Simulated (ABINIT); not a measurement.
# Rhodium (Fm-3m): phonons and their coupling to the electrons, part 5 of 5

How strong is the electron-phonon coupling in Rhodium (Fm-3m)?

ABINIT 10.8.3; DFT PBE, scalar-relativistic, plane waves, PseudoDojo norm-conserving pseudopotentials.

So far, electron-phonon coupling constant: step 10 (coupling on the Fermi surface) 0.544. Also logarithmic mean frequency weighted by the coupling (K): step 10 232. The relaxed cell has a = 3.833 Å (conventional setting).

The database entry behind the starting cell differs from later determinations by our own check (an axis about 0.2 % short against later determinations), so it need not match the best structure at ambient conditions.

**11. Coupling on the Fermi surface**

The same sum with Gaussians of 0.14 eV shows how far λ hangs on the way of summing.

Input file eph.abi:

```
# electron-phonon driver
optdriver 7
eph_task 1
getwfk_filepath "nscfo_WFK"
getddb_filepath "all_DDB"
getdvdb_filepath "all_DVDB"
ddb_ngqpt 4 4 4
eph_intmeth 1
eph_fsmear 0.005
eph_fsewin 0.15
symdynmat 0
dipdip 0
dipquad 0
quadquad 0
ph_ngqpt 12 12 12
ph_nqshift 1
ph_qshift 0.0 0.0 0.0
ph_intmeth 1
ph_smear 3.0 meV
ph_ndivsm 8
ph_nqpath 3
ph_qpath 
    0.0 0.0 0.0
    0.5 0.0 0.5
    0.625 0.25 0.625
prtphdos 0

# basis, mesh and filling
ecut 40.0
ngkpt 36 36 36
nshiftk 1
shiftk 0.0 0.0 0.0
istwfk *1
occopt 7
tsmear 0.01
nband 15
nstep 100
diemac 1000000.0
prtebands 0
prtgsr 0

# cell and atoms
acell 5.12226066 5.12226066 5.12226066
rprim 
    0.0 0.7071067812 0.7071067812
    0.7071067812 0.0 0.7071067812
    0.7071067812 0.7071067812 0.0
ntypat 1
znucl 45
natom 1
typat 1
xred 
    0.0 0.0 0.0
pp_dirpath "./pseudo"
pseudos "Rh.upf"
```

Started as:

```console
$ OMP_NUM_THREADS=1 mpirun -n 4 abinit eph.abi > eph.log
```

eph.abo, the main output file:

```text
[banners, grids, parts of the stress and lines that vanish by symmetry left out]
- input  file    -> eph.abi
- output file    -> eph.abo
- root for input  files -> ephi
- root for output files -> epho

 Symmetries : space group Fm -3 m (#225); Bravais cF (face-center cubic)
================================================================================
 Values of the parameters that define the memory need of the present run
     intxc =       0    ionmov =       0      iscf =       7    lmnmax =       6
     lnmax =       6     mgfft =      30  mpssoang =       3    mqgrid =    3001
     natom =       1  nloc_mem =       1    nspden =       1   nspinor =       1
    nsppol =       1      nsym =      48    n1xccc =    2501    ntypat =       1
    occopt =       7   xclevel =       2
-    mband =          15        mffmem =           1         mkmem =         310
       mpw =        1177          nfft =       27000          nkpt =        1240
================================================================================
================================================================================

--------------------------------------------------------------------------------
------------- Echo of variables that govern the present computation ------------
--------------------------------------------------------------------------------
-
- outvars: echo of selected default values
-   iomode0 =  0 , fftalg0 =312 , wfoptalg0 =  0
-
- outvars: echo of global parameters not present in the input file
-  max_nthreads =    1
-
 -outvars: echo values of preprocessed input variables --------
            acell      5.1222606600E+00  5.1222606600E+00  5.1222606600E+00 Bohr
              amu      1.02905500E+02
        ddb_ngqpt        4    4    4
           dipdip           0
          dipquad           0
             ecut      4.00000000E+01 Hartree
       eph_fsewin      1.50000000E-01 Hartree
       eph_fsmear      5.00000000E-03 Hartree
      eph_intmeth           1
-          fftalg         312
           istwfk        1    0    0    0    0    0    0    0    0    0
                         0    0    0    0    0    0    0    0    1    0
                         0    0    0    0    0    0    0    0    0    0
                         0    0    0    0    0    0    0    0    0    0
                         0    0    0    0    0    0    0    0    0    0
                       outvar_i_n : Printing only first  50 k-points.
              ixc     -101130
              kpt      0.00000000E+00  0.00000000E+00  0.00000000E+00
                       2.77777778E-02  0.00000000E+00  0.00000000E+00
                       5.55555556E-02  0.00000000E+00  0.00000000E+00
                       8.33333333E-02  0.00000000E+00  0.00000000E+00
                       [...]
                       outvar_i_n : Printing only first  50 k-points.
         kptrlatt       36    0    0      0   36    0      0    0   36
          kptrlen      1.84401384E+02
P           mkmem         310
            natom           1
            nband          15
            ngfft          30      30      30
             nkpt        1240
            nstep         100
             nsym          48
           ntypat           1
              occ      2.000000  2.000000  2.000000  2.000000  2.000000  2.000000
                       2.000000  2.000000  1.000000  0.000000  0.000000  0.000000
                       0.000000  0.000000  0.000000
                       2.000000  2.000000  2.000000  2.000000  2.000000  2.000000
                       [...]
                       prtocc : prtvol=0, do not print more k-points.
           occopt           7
        optdriver           7
       ph_intmeth        1
        ph_ndivsm           8
         ph_ngqpt       12   12   12
        ph_nqpath           3
         ph_smear      1.10247967E-04 Hartree
        prtebands           0
           prtgsr           0
         prtphdos           0
         quadquad           0
            rprim      0.0000000000E+00  7.0710678120E-01  7.0710678120E-01
                       7.0710678120E-01  0.0000000000E+00  7.0710678120E-01
                       7.0710678120E-01  7.0710678120E-01  0.0000000000E+00
          spgroup         225
        symdynmat        0
           symrel      1  0  0   0  1  0   0  0  1      -1  0  0   0 -1  0   0  0 -1
                       0 -1  1   0 -1  0   1 -1  0       0  1 -1   0  1  0  -1  1  0
                      -1  0  0  -1  0  1  -1  1  0       1  0  0   1  0 -1   1 -1  0
                       0  1 -1   1  0 -1   0  0 -1       0 -1  1  -1  0  1   0  0  1
                       [...]
            typat      1
              wtk        0.00002    0.00017    0.00017    0.00017    0.00017    0.00017
                         0.00017    0.00017    0.00017    0.00017    0.00017    0.00017
                         0.00017    0.00017    0.00017    0.00017    0.00017    0.00017
                         0.00009    0.00013    0.00051    0.00051    0.00051    0.00051
                       [...]
                       outvars : Printing only first  50 k-points.
            znucl       45.00000

================================================================================

 chkinp: Checking input parameters for consistency.

================================================================================
== DATASET  1 ==================================================================
-   mpi_nproc: 4, omp_nthreads: 1 (-1 if OMP is not activated)

--- !DatasetInfo
iteration_state: {dtset: 1, }
dimensions: {natom: 1, nkpt: 1240, mband: 15, nsppol: 1, nspinor: 1, nspden: 1, mpw: 1177, }
cutoff_energies: {ecut:  40.0, pawecutdg:  -1.0, }
electrons: {nelect:   1.70000000E+01, charge:   0.00000000E+00, occopt:   7.00000000E+00, tsmear:   1.00000000E-02, }
meta: {optdriver: 7, eph_task: 1, }
...

 mkfilename: getwfk from: nscfo_WFK

 mkfilename: getddb from: all_DDB

 mkfilename: getdvdb from: all_DVDB

- Reading GS states from WFK file: nscfo_WFK
- Reading DDB from file: all_DDB
- Reading DVDB from file: all_DVDB

  ==== Info on the Cryst% object ====
 Real(R)+Recip(G) space primitive vectors, cartesian coordinates (Bohr,Bohr^-1):
 R(1)=  0.0000000  3.6219852  3.6219852  G(1)= -0.1380458  0.1380458  0.1380458
 R(2)=  3.6219852  0.0000000  3.6219852  G(2)=  0.1380458 -0.1380458  0.1380458
 R(3)=  3.6219852  3.6219852  0.0000000  G(3)=  0.1380458  0.1380458 -0.1380458
 Unit cell volume ucvol=  9.5032035E+01 bohr^3
 Angles (23,13,12)=  6.00000000E+01  6.00000000E+01  6.00000000E+01 degrees
 Time-reversal symmetry is present
 Reduced atomic positions [iatom, xred, symbol]:
    1)    0.0000000  0.0000000  0.0000000  Rh

 DDB file with 8 blocks has been read.
- Cannot find dielectric tensor and Born effective charges in DDB file: all_DDB
 Values initialized with zeros.
- Cannot find quadrupole tensor in DDB file: all_DDB
 Values initialized with zeros.
       Homogeneous q point set in the B.Z.
 Grid q points  :       64
  1)   0.00000000E+00  0.00000000E+00  0.00000000E+00
  2)   2.50000000E-01  0.00000000E+00  0.00000000E+00
  3)   5.00000000E-01  0.00000000E+00  0.00000000E+00
  4)  -2.50000000E-01  0.00000000E+00  0.00000000E+00
  5)   0.00000000E+00  2.50000000E-01  0.00000000E+00
  6)   2.50000000E-01  2.50000000E-01  0.00000000E+00
  7)   5.00000000E-01  2.50000000E-01  0.00000000E+00
  8)  -2.50000000E-01  2.50000000E-01  0.00000000E+00
  9)   0.00000000E+00  5.00000000E-01  0.00000000E+00
 10)   2.50000000E-01  5.00000000E-01  0.00000000E+00
 11)   5.00000000E-01  5.00000000E-01  0.00000000E+00
 12)  -2.50000000E-01  5.00000000E-01  0.00000000E+00
 13)   0.00000000E+00 -2.50000000E-01  0.00000000E+00
 14)   2.50000000E-01 -2.50000000E-01  0.00000000E+00
[...]
58)   2.50000000E-01  5.00000000E-01 -2.50000000E-01
 59)   5.00000000E-01  5.00000000E-01 -2.50000000E-01
 60)  -2.50000000E-01  5.00000000E-01 -2.50000000E-01
 61)   0.00000000E+00 -2.50000000E-01 -2.50000000E-01
 62)   2.50000000E-01 -2.50000000E-01 -2.50000000E-01
 63)   5.00000000E-01 -2.50000000E-01 -2.50000000E-01
 64)  -2.50000000E-01 -2.50000000E-01 -2.50000000E-01

 The interatomic forces have been obtained

--- Pseudopotential description ------------------------------------------------
- pspini: atom type   1  psp file is ./pseudo/Rh.upf

   3.63592509E+02                                ecore*ucvol(ha*bohr**3)
--------------------------------------------------------------------------------

 Linear tetrahedron method.
 Mesh step:  10.0 (meV) with npts: 11903
 From emin: -69.3 to emax:  49.7 (eV)
 Number of k-points in the IBZ: 1240
 Fermi level:   1.58386156E+01 (eV)
 Total electron DOS at Fermi level in states/eV:   1.33650747E+00
 Total number of electrons at eF:   17.0

- Writing electron DOS to file: epho_EDOS

 ==== Fermi surface info ====
 FS integration done with gaussian method and broadening:  0.1 (meV)
 Total number of k-points in the full mesh: 46656
 For spin: 1
    Number of BZ k-points close to the Fermi surface: 46656 [100.0 %]
    Maximum number of bands crossing the Fermi level: 6
    min band: 5
    Max band: 10

 q-point =    0.000000E+00    0.000000E+00    0.000000E+00
 Mode number    Frequency (Ha)  Linewidth (Ha)  Lambda(q,n)
    1        0.000000E+00    0.000000E+00    0.000000E+00
    2        0.000000E+00    0.000000E+00    0.000000E+00
    3        0.000000E+00    0.000000E+00    0.000000E+00

 q-point =    2.500000E-01    0.000000E+00    0.000000E+00
 Mode number    Frequency (Ha)  Linewidth (Ha)  Lambda(q,n)
    1        4.345496E-04    4.189796E-06    1.941969E-01
    2        4.345496E-04    4.189760E-06    1.941952E-01
    3        8.672475E-04    7.659536E-06    8.913420E-02

 q-point =    5.000000E-01    0.000000E+00    0.000000E+00
 Mode number    Frequency (Ha)  Linewidth (Ha)  Lambda(q,n)
    1        6.086958E-04    5.878407E-06    1.388632E-01
    2        6.086958E-04    5.878391E-06    1.388628E-01
    3        1.061106E-03    9.408232E-06    7.313393E-02

 q-point =    2.500000E-01    2.500000E-01    0.000000E+00
 Mode number    Frequency (Ha)  Linewidth (Ha)  Lambda(q,n)
    1        5.921438E-04    5.245245E-06    1.309301E-01
    2        5.921438E-04    5.245245E-06    1.309301E-01
    3        9.089724E-04    4.276153E-06    4.529809E-02

 q-point =    5.000000E-01    2.500000E-01    0.000000E+00
 Mode number    Frequency (Ha)  Linewidth (Ha)  Lambda(q,n)
    1        7.147901E-04    8.374983E-06    1.434680E-01
    2        7.785433E-04    1.660112E-05    2.397175E-01
[...]
q-point =   -2.500000E-01    2.500000E-01    0.000000E+00
 Mode number    Frequency (Ha)  Linewidth (Ha)  Lambda(q,n)
[...]
3        9.813547E-04    1.110423E-05    1.009170E-01

 q-point =    5.000000E-01    5.000000E-01    0.000000E+00
 Mode number    Frequency (Ha)  Linewidth (Ha)  Lambda(q,n)
    1        8.116344E-04    1.329238E-05    1.766078E-01
    2        8.116344E-04    1.329238E-05    1.766078E-01
    3        1.020831E-03    2.046758E-05    1.719042E-01

 q-point =   -2.500000E-01    5.000000E-01    2.500000E-01
 Mode number    Frequency (Ha)  Linewidth (Ha)  Lambda(q,n)
    1        8.072538E-04    1.419242E-05    1.906182E-01
    2        8.862875E-04    1.373416E-05    1.530315E-01
    3        8.862875E-04    1.373412E-05    1.530311E-01

 lambda=   0.4628

== END DATASET(S) ==============================================================
================================================================================

 -outvars: echo values of variables after computation
            acell      5.1222606600E+00  5.1222606600E+00  5.1222606600E+00 Bohr
           etotal      0.0000000000E+00
            fcart      0.0000000000E+00  0.0000000000E+00  0.0000000000E+00
           strten      0.0000000000E+00  0.0000000000E+00  0.0000000000E+00
================================================================================
```

Run time: 19 min. Hardware: 4 MPI ranks of Arm Neoverse V1, shared host.

This step gave:

```yaml
electron_phonon_coupling_constant: 0.4628
logarithmic_mean_frequency_weighted_by_the_coupling: 230.8 K
```

Couplings of single modes at the solved wavevectors; frequencies and widths converted from Hartree. Mode couplings:

```csv
q (fractions),mode,frequency (cm⁻¹),lambda,linewidth (GHz)
0.25 0 0,1,95.4,0.1942,27.57
0.25 0 0,2,95.4,0.1942,27.57
0.25 0 0,3,190.3,0.0891,50.4
0.5 0 0,1,133.6,0.1389,38.68
0.5 0 0,2,133.6,0.1389,38.68
0.5 0 0,3,232.9,0.0731,61.9
0.25 0.25 0,1,130,0.1309,34.51
0.25 0.25 0,2,130,0.1309,34.51
0.25 0.25 0,3,199.5,0.0453,28.14
0.5 0.25 0,1,156.9,0.1435,55.1
0.5 0.25 0,2,170.9,0.2397,109.2
0.5 0.25 0,3,217.3,0.1112,81.92
-0.25 0.25 0,1,134.7,0.1831,51.87
-0.25 0.25 0,2,162.7,0.2272,93.85
-0.25 0.25 0,3,215.4,0.1009,73.06
0.5 0.5 0,1,178.1,0.1766,87.46
0.5 0.5 0,2,178.1,0.1766,87.46
0.5 0.5 0,3,224,0.1719,134.7
-0.25 0.5 0.25,1,177.2,0.1906,93.38
-0.25 0.5 0.25,2,194.5,0.153,90.37
-0.25 0.5 0.25,3,194.5,0.153,90.37
```

ω_log is not in the output file: it is worked out here from the mode couplings with the weights of the stars. The run also writes an interpolated α²F; it is smeared by 3 meV, which distorts soft spectra, and is not used here.

λ sums to 0.46 on the q mesh, where the acoustic modes at Γ count as zero, against 0.54 by tetrahedra; the strongest single coupling, 0.24, is that of mode 2 at q = (0.5 0.25 0).

**12. Coupling on the Fermi surface**

The same sum with Gaussians of 0.27 eV shows how far λ hangs on the way of summing.

eph.abi: that of step 11 with these lines changed.

```diff
@@ -8,3 +8,3 @@
 eph_intmeth 1
-eph_fsmear 0.005
+eph_fsmear 0.01
 eph_fsewin 0.15
```

eph.abo, the main output file:

```text
[banners, grids, parts of the stress and lines that vanish by symmetry left out]
- input  file    -> eph.abi
- output file    -> eph.abo
- root for input  files -> ephi
[...]
Symmetries : space group Fm -3 m (#225); Bravais cF (face-center cubic)
[...]
mpw =        1177          nfft =       27000          nkpt =        1240
[...]
== DATASET  1 ==================================================================
[...]
cutoff_energies: {ecut:  40.0, pawecutdg:  -1.0, }
[...]
Total number of k-points in the full mesh: 46656
[...]
lambda=   0.4722
[...]
fcart      0.0000000000E+00  0.0000000000E+00  0.0000000000E+00
           strten      0.0000000000E+00  0.0000000000E+00  0.0000000000E+00
================================================================================

[key lines of the parts left out:]
Fermi level:   1.58386156E+01 (eV)
```

Run time: 19 min. Hardware: 4 MPI ranks; 78 min of CPU time.

Read from the output:

```
electron-phonon coupling constant                   : 0.4722
logarithmic mean frequency weighted by the coupling : 231.7 K
```

Couplings of single modes at the solved wavevectors; frequencies and widths converted from Hartree. Mode couplings:

```csv
q (fractions),mode,frequency (cm⁻¹),lambda,linewidth (GHz)
0.25 0 0,1,95.4,0.1817,25.79
0.25 0 0,2,95.4,0.1816,25.79
0.25 0 0,3,190.3,0.0839,47.42
0.5 0 0,1,133.6,0.1613,44.92
0.5 0 0,2,133.6,0.1613,44.92
0.5 0 0,3,232.9,0.0873,73.88
0.25 0.25 0,1,130,0.1342,35.38
0.25 0.25 0,2,130,0.1342,35.38
0.25 0.25 0,3,199.5,0.0588,36.54
0.5 0.25 0,1,156.9,0.155,59.53
0.5 0.25 0,2,170.9,0.231,105.3
0.5 0.25 0,3,217.3,0.1155,85.09
-0.25 0.25 0,1,134.7,0.1953,55.33
-0.25 0.25 0,2,162.7,0.2043,84.42
-0.25 0.25 0,3,215.4,0.0947,68.56
0.5 0.5 0,1,178.1,0.1907,94.46
0.5 0.5 0,2,178.1,0.1907,94.46
0.5 0.5 0,3,224,0.1485,116.3
-0.25 0.5 0.25,1,177.2,0.2267,111
-0.25 0.5 0.25,2,194.5,0.1767,104.3
-0.25 0.5 0.25,3,194.5,0.1767,104.3
```

ω_log is not in the output file: it is worked out here from the mode couplings with the weights of the stars. The run also writes an interpolated α²F; it is smeared by 3 meV, which distorts soft spectra, and is not used here.

λ sums to 0.47 on the q mesh, where the acoustic modes at Γ count as zero, against 0.54 by tetrahedra; the strongest single coupling, 0.23, is that of mode 2 at q = (0.5 0.25 0).

**13. The ways of summing compared**

On a dense enough mesh, tetrahedra and narrow Gaussians give the same coupling.

λ by way of summing:

```csv
Fermi-surface sums,lambda (q mesh),ω_log (K),CPU time (s)
tetrahedra,0.5443,231.5,1828
Gaussian 0.005 Ha,0.4628,230.8,4668
Gaussian 0.01 Ha,0.4722,231.7,4666
```

An estimate of Tc was made after this but is left out: it hangs exponentially on λ, which these sums or this cell don't settle.

On the q mesh λ spans 0.46 to 0.54, the two Gaussian sums agreeing with each other and not with the tetrahedra, so it is not settled.

**14. Summary of results**

| Item | Value |
| --- | --- |
| space group after relaxation | Fm-3m |
| volume per atom | 14.1 Å³ |
| q mesh | 4×4×4 |
| lowest mode on the q mesh (acoustic ones at the zone centre apart) | 95.5 cm⁻¹ |
| zero-point energy per atom | 31.3 meV |
| heat capacity at 300 K | 23.6 J/(mol atoms K) |
| vibrational entropy at 300 K | 31.8 J/(mol atoms K) |
| electron-phonon coupling constant | 0.544 |
| logarithmic mean frequency weighted by the coupling | 231.5 K |
| density of states at the Fermi level | 1.34 states/eV/cell |
| imaginary modes on the q mesh | none |

What this shows: These meshes don't fix the electron-phonon coupling of Rhodium (Fm-3m): λ on the q mesh runs from 0.46 to 0.54 with the way of summing. Rhodium (Fm-3m) is dynamically stable on the 4×4×4 mesh; its spectrum reaches 233 cm⁻¹. The base run prints -1.2 GPa, mostly the error of a finite basis; the relaxation, with a smoothed and higher cutoff, had brought the cell to rest. These are harmonic frequencies at zero temperature: anharmonic shifts and linewidths and thermal expansion are left out. In a metal the frequencies hang on the k mesh and the smearing, most of all near Kohn anomalies.

[Host names and launcher messages were left out of these logs when they were recorded.]

[Logs are printed without paths, hosts, clocks, repeated set-up lines and the standing remarks that a program may print on its own settings, such as how far it seeks lower states.]

[Hosts, paths, dates, database ids (printed as entryN), source tags and the programs' standing remarks are cut or masked in the printed files.]
